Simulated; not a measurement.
# Tl (P6_3/mmc, 2 atoms in the cell): phonon inputs changed

Wanted: the effect of changed and faulty phonon settings on Tl (P6_3/mmc, 2 atoms in the cell).

Main program and level: unnamed code; DFT PBEsol, scalar-relativistic, plane waves, PseudoDojo norm-conserving pseudopotentials.

### 1. The starting structure

The structure is hexagonal, space group P6_3/mmc (No. 194). Conventional cell: a = 3.483 Å, b = 3.483 Å, c = 5.469 Å, α = 90.00°, β = 90.00°, γ = 120.00°. Nearest to Tl lie 12 Tl at 3.39 to 3.48 Å.

### 2. The dispersion

The cell comes from relaxations at this level that are not shown. The mesh has a single point along some directions, so zone-edge points there are not solved. Linear response on a 3×3×1 q mesh gives force constants as far as a supercell of that size would.

Input file input.yaml:

```yaml
crystal:
  lattice:
    - [3.4826222414, 0.0, 0.0]
    - [-1.7413111207, 3.0160393329, 0.0]
    - [0.0, 0.0, 5.469433536]
  atoms:
    - { symbol: Tl, position: [0.3333333333, 0.6666666667, 0.25] }
    - { symbol: Tl, position: [0.6666666667, 0.3333333333, 0.75] }
kpoints:
  mp_grid: { grid: [12, 12, 6] }
hamiltonian:
  xc: pbesol
  pseudopotentials: { kind: nc, accuracy: standard }
scf:
  occupations: { method: methfessel_paxton, width: 0.15 }
output:
  eigenvalues: true
phonons:
  method: dfpt
  qmesh: [3, 3, 1]
  temperatures: { t_max: 1000, t_step: 50 }
  qpath:
    path:
      - [[0.0, 0.0, 0.0], [0.5, 0.0, 0.0], [0.33333333, 0.33333333, 0.0], [0.0, 0.0, 0.0], [0.0, 0.0, 0.5], [0.5, 0.0, 0.5], [0.33333333, 0.33333333, 0.5], [0.0, 0.0, 0.5]]
      - [[0.5, 0.0, 0.5], [0.5, 0.0, 0.0]]
      - [[0.33333333, 0.33333333, 0.5], [0.33333333, 0.33333333, 0.0]]
    npoints: 10
```

The run is started by

```
$ dft run input.yaml --threads 8 --pin off --max-ram 14336MiB --backend cpu --events-out ev --progress --plain --runs-dir out
```

Numbers of over 12 decimals in the logs are rounded to 6 here.

Log:

```text
Engine: dft, x86_64-unknown-linux-gnu
Pseudopotentials: kind: nc
Pseudopotential: Tl, nc, valence charge 13, recommended cutoff 843.552974 eV (normal), Tl.nc.paw (PseudoDojo's, or run here from an input of PseudoDojo's; its table is named by hamiltonian.pseudopotentials.accuracy)
Functional definition: PBEsol
  exchange = pbesol_x
  correlation = pbesol_c
Crystal: 2 atoms, lattice volume = 57.449 Å³
Basis set: ecut = 843.552974 eV, 3223 PW (Γ), exchange–correlation on 72×72×108 points (8 copies of the dense FFT grid, shifted against one another)
Bands: 17, of which v1, the nominal top of the filled ones, is band 13 counted from 1 (12 counted from 0)
Symmetry: 24 space group operations
k-points: 76 of 864
Non-local potential: Tl, projectors of the file, l = 0: 2, l = 1: 2, l = 2: 2
Initial density: superposition of atomic densities (chi_scale 0.1, normalization cell)
Initial wavefunctions: pseudopotential atomic-orbital guess
Functional: x = pbesol(κ = 0.804, μ = 0.123457), c = pbesol(β = 0.046)
SCF iter   1: F=—  HF=-3302.988509 eV  |F-HF|=—  |Δ(HF+E_count)|=         —  Δρ=1.45e-2  dr2=1.75e-1  ethr=3.10e-3  ⟨swp⟩=5.9  Hψ=6170  notcnv=0
preconditioner: auto → Kerker (q_TF=auto, 2.391 Å⁻¹)  [metal: Δε(μ)=0.077 eV  Ē_g=13.408 eV  σ=0.150 eV  W_gap=0.38  n_scr=22 (ndim 8)  ℏωp=25.0 eV  f_vac=0.000  D(μ)=0.75/eV (n_scr^D=2)]
SCF iter   2: F=—  HF=-3302.938823 eV  |F-HF|=—  |Δ(HF+E_count)|=   4.97e-2  S|Δr|=    0.00e0  Δρ=7.67e-3  dr2=5.30e-2  ethr=6.75e-4  ⟨swp⟩=1.5  Hψ=2076  notcnv=0
SCF iter   3: F=—  HF=-3302.922045 eV  |F-HF|=—  |Δ(HF+E_count)|=   1.68e-2  S|Δr|=    0.00e0  Δρ=2.30e-3  dr2=1.71e-3  ethr=2.04e-4  ⟨swp⟩=2.4  Hψ=2091  notcnv=0  defer=1
SCF iter   4: F=—  HF=-3302.922009 eV  |F-HF|=—  |Δ(HF+E_count)|=   3.63e-5  S|Δr|=    0.00e0  Δρ=7.65e-4  dr2=2.11e-4  ethr=6.58e-6  ⟨swp⟩=2.9  Hψ=2440  notcnv=0  defer=13
SCF iter   5: F=—  HF=-3302.921934 eV  |F-HF|=—  |Δ(HF+E_count)|=   7.47e-5  S|Δr|=    0.00e0  Δρ=8.28e-5  dr2=3.37e-6  ethr=8.12e-7  ⟨swp⟩=2.1  Hψ=2149  notcnv=0  defer=13
SCF iter   6: F=—  HF=-3302.921933 eV  |F-HF|=—  |Δ(HF+E_count)|=   1.44e-6  S|Δr|=    0.00e0  Δρ=1.41e-5  dr2=1.28e-7  ethr=1.30e-8  ⟨swp⟩=2.1  Hψ=1544  notcnv=0  defer=13
SCF iter   7: F=—  HF=-3302.921942 eV  |F-HF|=—  |Δ(HF+E_count)|=   8.86e-6  S|Δr|=    0.00e0  Δρ=3.09e-6  dr2=7.31e-9  ethr=4.92e-10  ⟨swp⟩=3.0  Hψ=2328  notcnv=0  defer=13
SCF iter   8: F=—  HF=-3302.921942 eV  |F-HF|=—  |Δ(HF+E_count)|=  9.14e-10  S|Δr|=    0.00e0  Δρ=1.01e-6  dr2=4.41e-10  ethr=2.81e-11  ⟨swp⟩=2.0  Hψ=2257  notcnv=0  defer=13
SCF iter   9: F=-3302.921942 eV  HF=-3302.921942 eV  |F-HF|=4.55e-13  |Δ(HF+E_count)|=  6.32e-11  S|Δr|=    0.00e0  Δρ=1.18e-7  dr2=7.53e-12  ethr=1.00e-12  ⟨swp⟩=6.5  Hψ=8190  notcnv=0
SCF 1 converged in 9 iterations: F = -3302.921942 eV  dr2 = 7.53e-12
NSCF: frozen V_eff on 76 k-points
NSCF: frozen V_eff on 172 k-points
DFPT response loops at q = (0, 0, 0) (fractional): preconditioner auto → Kerker (q_TF=auto, 2.391 Å⁻¹) (partly filled bands, converged f_vac=0.000); β = 1.00, the filter's whole step (`scf.mixing.beta` (0.50) is not read by the response loops under this deck's `scf.mixing.preconditioner`; to damp them name `kerker` or `kerker_dos`, under which they read `scf.mixing.beta`, and type it under 1.00, their step now; both keys bind the ground state too); Broyden in place of MSR1
NSCF: frozen V_eff on 624 k-points
DFPT response loops at q = (0, 0.333333, 0) (fractional): mixed as the last ones told, above
NSCF: frozen V_eff on 624 k-points
DFPT response loops at q = (0.333333, 0.333333, 0) (fractional): mixed as the last ones told, above
SCF converged after 9 iterations
Stability not checked: this state was not tested for a lower state beside it, because cold or Methfessel-Paxton smearing, or corrected tetrahedra, fill the levels in a way that the test cannot read (fill_not_monotonic; see scf.lower_state_search)
Free energy (F): -3302.921942 eV
Harris-Foulkes:  -3302.921942 eV  (|F-HF|=4.55e-13)
Internal energy: -3302.922609 eV  (E = F + TS)
E sigma→0 (E₀):  -3302.922109 eV
Entropy (-TS):   0.000667 eV (0.334 meV/atom)
Fermi energy:    10.501754 eV
--- Per-component energies (eV) ---
  E_band       = 20.797199
  E_kinetic    = 1704.905904
  E_local      = -1665.207380  (includes V_loc(G=0)·N_el)
  E_nonlocal   = -571.044067
  E_hartree    = 557.884252
  E_xc         = -1035.006941
  E_vxc        = -563.625791  (∫ρ·V_xc dr)
  E_ewald      = -2294.454377
  E_smearing   = 0.000667  (= −TS)
  E_closure    = 0.000000  (closes the sum)
  Σ components = -3302.921942   (vs F -3302.921942, Δ=0.00e0)
--- Band table (eV; the first three rows and the last of 76) ---
  k-point 0: bands = [... 9 lower, -0.4960, 0.5159, 5.6045, 7.7669, 18.2873, 18.2873, 20.3799, 20.3799]
  k-point 1: bands = [... 9 lower, -0.5057, 0.6708, 4.5489, 9.1299, 18.4141, 18.4141, 19.9971, 20.2443]
  k-point 2: bands = [... 9 lower, -0.5404, 1.1533, 3.1359, 11.4614, 17.0382, 18.7747, 18.7747, 19.8497]
  k-point 75: bands = [... 9 lower, -0.4884, 6.4115, 6.4115, 9.5772, 9.5772, 10.7370, 10.7370, 18.3744]
--- Phonons (Γ-DFPT): 2 representative perturbations + reference (Σ response iterations 4) ---
  ASR residual: 1.135e-4 → 0.000e0 eV/Å²; symmetrization residual: 8.571e-14 eV/Å²
  ASR residual per site (eV/Å²): 1.14e-4 1.14e-4
  Γ frequencies (cm⁻¹): 0.00 0.00 0.00 31.15 31.15 91.78
--- Phonons (arbitrary-q DFPT): 3 irreducible q on the 3×3×1 mesh ---
  q = [0.0000, 0.0000, 0.0000] (star 1, of the zone-centre solve; hermiticity 5.39e-14, symmetrization 2.72e-14): -0.00 -0.00 0.00 31.15 31.15 91.78
  q = [0.0000, 0.3333, 0.0000] (star 6, 3 solved perturbations on 312 of 864 k-point pairs; hermiticity 6.35e-7, symmetrization 1.59e-13, the responses' own estimated error 5.5e-4 eV/Å²): 17.85 31.16 44.34 56.66 64.34 72.38
  q = [0.3333, 0.3333, 0.0000] (star 2, 2 solved perturbations in 436 linear systems a pass and spin channel, the states on 312 of 864 k-point pairs; hermiticity 7.60e-7, symmetrization 7.60e-7, the responses' own estimated error 5.8e-4 eV/Å²): 47.93 50.60 50.60 61.77 61.77 67.35
  sum rule: each row above includes the acoustic sum rule's correction from the zone centre's row sums; it moved no ω² by more than (0.39 cm⁻¹)²
  mesh force constants: q→R imaginary residual 1.27e-16; ASR residual 1.135e-4 → 0.000e0 eV/Å²; symmetrization residual 2.665e-15 eV/Å²
  interpolated dispersion: 93 rows × 6 modes
  density of states and harmonic sums: on the 21×21×11 q-mesh, interpolated from the force constants of a 3×3×1 supercell (no non-analytic term)
  largest difference from the sums on the solved wave vectors: F 7.57e-2 eV, S 1.04e-4 and C_V 2.87e-5 eV/K
  zero-point energy: 0.018332 eV/cell   skipped modes (ω ≤ 0): 3   left out of the sums: 1.03e-4 of the cell's modes: C_V's classical limit lies that fraction below 3 k_B per atom; for a crystal, a wire or a layer, F and S can be off by more, and a phonons.interpolated_qmesh denser along its periods is the remedy for the sampling
```

The job ended after 86 s (8 threads of AMD EPYC 7R43, shared host; peak memory 2 GiB).

In the SCF lines HF is the Harris–Foulkes energy and dr2 the Hartree energy of the density residual, in eV; the loop may stop once dr2 is under the threshold and the program's other checks hold. Hψ counts applications of the Hamiltonian.

Numbers from this step:

| Quantity | Value |
| --- | --- |
| volume per atom | 28.72 Å³ |
| gap on the k-mesh | 0 eV |
| sum-rule residual before enforcement | 1.14e-4 eV/Å² |
| point group | 6/mmm |
| highest optical mode at the zone centre (no LO-TO term) | 91.78 cm⁻¹ |
| lowest optical zone-centre mode | 31.15 cm⁻¹ |
| lowest mode on the q mesh (acoustic modes at Γ apart) | 17.85 cm⁻¹ |
| highest frequency at a solved wavevector (no LO-TO term at Γ) | 91.78 cm⁻¹ |

Frequencies (cm⁻¹) solved at each irreducible wavevector; negative means imaginary. Frequencies by wavevector, by row:

| q in reciprocal lattice units | star | mode 1 | mode 2 | mode 3 | mode 4 | mode 5 | mode 6 |
| --- | --- | --- | --- | --- | --- | --- | --- |
| 0 0 0 | 1 | 0 | 0 | 0 | 31.1 | 31.1 | 91.8 |
| 0 0.3333 0 | 6 | 17.9 | 31.2 | 44.3 | 56.7 | 64.3 | 72.4 |
| 0.3333 0.3333 0 | 2 | 47.9 | 50.6 | 50.6 | 61.8 | 61.8 | 67.3 |

Symmetry leaves 3 wavevectors to solve. The lowest mode among them, the acoustic zeros apart, lies at q = (0, 0.333, 0) and is real, 17.9 cm⁻¹.

### 3. Test: a typed displacement of 0.0005 Å

The change under test: a typed displacement of 0.0005 Å. A short step drowns in force noise and a long one picks up anharmonic terms. Against the base run the input also has finite displacements, to which this key belongs, in place of linear response, in a 2×2×1 supercell.

Edit input.yaml of step 2 so:

```diff
@@ -18,4 +18,4 @@
 phonons:
-  method: dfpt
-  qmesh: [3, 3, 1]
+  method: fd
+  supercell: [2, 2, 1]
   temperatures: { t_max: 1000, t_step: 50 }
@@ -27 +27,2 @@
     npoints: 10
+  amplitude: 0.0005
```

Log:

```text
[...]
Crystal: 8 atoms, lattice volume = 229.798 Å³
Basis set: ecut = 843.552974 eV, 12805 PW (Γ), exchange–correlation on 144×144×108 points (8 copies of the dense FFT grid, shifted against one another)
Bands: 64, of which v1, the nominal top of the filled ones, is band 52 counted from 1 (51 counted from 0)
Symmetry: 96 space group operations
k-points: 28 of 216
[...]
SCF iter   1: F=—  HF=-13211.687767 eV  |F-HF|=—  |Δ(HF+E_count)|=         —  Δρ=2.50e-8  dr2=9.42e-13  ethr=1.00e-12  ⟨swp⟩=3.0  Hψ=4616  notcnv=0
[...]
SCF iter   2: F=-13211.687767 eV  HF=-13211.687767 eV  |F-HF|=0.00e0  |Δ(HF+E_count)|=    0.00e0  S|Δr|=    0.00e0  Δρ=1.50e-8  dr2=4.18e-13  ethr=1.00e-12  ⟨swp⟩=4.0  Hψ=6312  notcnv=0
SCF 1 converged in 2 iterations: F = -13211.687767 eV  dr2 = 4.18e-13
Symmetry: 1 space group operations
k-points: 112 of 216 (time reversal used)
iter 1 solved again at ethr=7.62e-8 eV; its pass at ethr=3.10e-3 eV (dr2=7.93e-5 eV) is discarded
[...]
SCF iter   9: F=-13211.687767 eV  HF=-13211.687767 eV  |F-HF|=0.00e0  |Δ(HF+E_count)|=  1.82e-12  S|Δr|=    0.00e0  Δρ=9.69e-10  dr2=4.25e-15  ethr=1.00e-12  ⟨swp⟩=4.1  Hψ=25140  notcnv=0
SCF 2 converged in 9 iterations: F = -13211.687767 eV  dr2 = 4.25e-15
SCF converged after 2 iterations
[...]
Free energy (F): -13211.687767 eV
[...]
Internal energy: -13211.690436 eV  (E = F + TS)
E sigma→0 (E₀):  -13211.688434 eV
Entropy (-TS):   0.002669 eV (0.334 meV/atom)
Fermi energy:    10.501754 eV
[...]
--- Band table (eV; the first three rows and the last of 28) ---
  k-point 0: bands = [... 48 lower, 7.7669, 9.9244, 9.9244, 9.9244, 11.1798, 11.1798, 11.1798, 11.8989, ... 8 higher]
  k-point 1: bands = [... 48 lower, 9.0262, 9.0262, 9.0262, 9.1299, 10.4436, 10.4436, 10.4436, 13.1096, ... 8 higher]
  k-point 2: bands = [... 48 lower, 8.1026, 8.1026, 8.1026, 9.2336, 9.2336, 9.2336, 11.4614, 15.0723, ... 8 higher]
  k-point 27: bands = [... 48 lower, 9.5772, 9.5772, 10.7370, 10.7370, 12.5437, 12.5437, 12.5437, 12.5437, ... 8 higher]
--- Phonons: 1 displaced member + reference (amplitude 0.0005 Å, Σ member SCF iterations 9) ---
  symmetry images taken by strict's conditions (phonons.symmetry_images: auto; settled by no image being taken that strict refuses)
  ASR residual: 4.798e-5 → 0.000e0 eV/Å²; symmetrization residual: 1.332e-15 eV/Å²
  largest component of a force at the reference: 1.6e-17 eV/Å
  ASR residual per site (eV/Å²): 4.80e-5 4.80e-5
  Γ frequencies (cm⁻¹): 0.00 0.00 0.00 31.15 31.15 91.78
[...]
```

The job ended after 1.8 min (8 threads; peak memory 3.5 GiB; 8.5 min of CPU time).

Numbers from this step:

```
atoms in the supercell                                  : 8
sum-rule residual before enforcement                    : 4.80e-5 eV/Å²
highest frequency on the path or at a solved wavevector : 91.8 cm⁻¹
```

Patterns of degenerate modes are one choice out of their space. Modes at Γ:

| mode | frequency (cm⁻¹) | symmetry |
| --- | --- | --- |
| 1 | 0.0 | acoustic |
| 2 | 0.0 | acoustic |
| 3 | 0.0 | acoustic |
| 4 | 31.1 | E2g |
| 5 | 31.1 | E2g |
| 6 | 91.8 | B1g |

Displacements in mode 4 (31.1 cm⁻¹), the largest set to 1:
```
Tl1  0.00 -1.00  0.00
Tl2  0.00  1.00  0.00
```

Displacements in mode 6 (91.8 cm⁻¹), the largest set to 1:
```
Tl1  0.00  0.00 -1.00
Tl2  0.00  0.00  1.00
```

With finite displacements and a typed displacement of 0.0005 Å in place of linear response, the modes at Γ move by less than 0.1 cm⁻¹.

(Part 1 of 2 ends here.)

[Logs are printed without paths, hosts, clocks, repeated set-up lines and the standing remarks that a program may print on its own settings, such as how far it seeks lower states.]

[Hosts, paths, dates, database ids (printed as entryN), source tags and the programs' standing remarks are cut or masked in the printed files.]
